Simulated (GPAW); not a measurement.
Two runs on CsPbBr3 (Pm-3m).

The structure is cubic, space group Pm-3m (No. 221). Conventional cell: a = 5.949 Å, b = 5.949 Å, c = 5.949 Å, α = 90.00°, β = 90.00°, γ = 90.00°. Nearest to Cs lie 12 Br at 4.21 Å. Nearest to Pb lie 6 Br at 2.97 Å. Nearest to Br lie 2 Pb at 2.97 Å and 4 Cs at 4.21 Å. Farther neighbours and most contacts between anions are not listed.

```xyz
5
Lattice="5.9486 0.0000 0.0000 0.0000 5.9486 0.0000 0.0000 0.0000 5.9486" Properties=species:S:1:pos:R:3 pbc="T T T"
Cs    0.0000    0.0000    0.0000
Pb    2.9743    2.9743    2.9743
Br    2.9743    2.9743    0.0000
Br    2.9743    0.0000    2.9743
Br    0.0000    2.9743    2.9743
```

The cell and positions are those that the Materials Project relaxed with its own functionals (PBE, PBE+U or r2SCAN), kept fixed. Spin-orbit coupling is left out unless a run names it.

The first (GPAW, one-shot HSE06 on LDA, PAW, 4×4×4 mesh, static) moved the gap on the mesh from 1.48 eV to 2.21 eV.

Question: What gap does the second give (GPAW, G0W0 on LDA, PAW, 4×4×4 mesh, 449 bands, screening to 96 eV, Godby-Needs plasmon pole)?

2.42 eV, that is +0.22 eV from the first. The hybrid holds a fixed share of exchange, while G0W0 computes the screening of this system.

These stock PAW sets were not made for GW; the filled d or f shell of Br lies in the frozen core, which bears on start and correction.

In the G0W0 run levels were corrected at 2 k points alone, so a gap called «on the mesh» is the least over those, and an edge elsewhere would be missed.

Wall times in the study that this comes from, which may hold more runs than are used here (GPAW, CsPbBr3, 5 atoms, k-mesh 4×4×4, cutoff 450 eV), all on 4 MPI ranks of AMD EPYC 9R14 (Zen 4), shared host:

| run | level | bands | screening cutoff | frequencies | wall time |
| --- | --- | --- | --- | --- | --- |
| SCF | LDA | – | – | – | 7.9 s |
| states at fixed density | LDA | 977 | – | – | 2.1 min |
| G0W0 | LDA | 449 | 96 eV | plasmon pole | 8.3 min |
| hybrid levels | HSE06 on LDA | – | – | – | 6.1 s |

Each time is that of one step. Some steps read the files of earlier runs, which need not all be listed here.

[Paths, hosts, dates, memory and timing lines, banners, echoed tables and standing remarks are left out of the program output.]

[Logs are printed without paths, hosts, clocks, repeated set-up lines and the standing remarks that a program may print on its own settings, such as how far it seeks lower states.]

[Runs of the session that timed out or met a known fault of the program may be left out.]

[Hosts, paths, dates, database ids (printed as entryN), source tags and the programs' standing remarks are cut or masked in the printed files.]
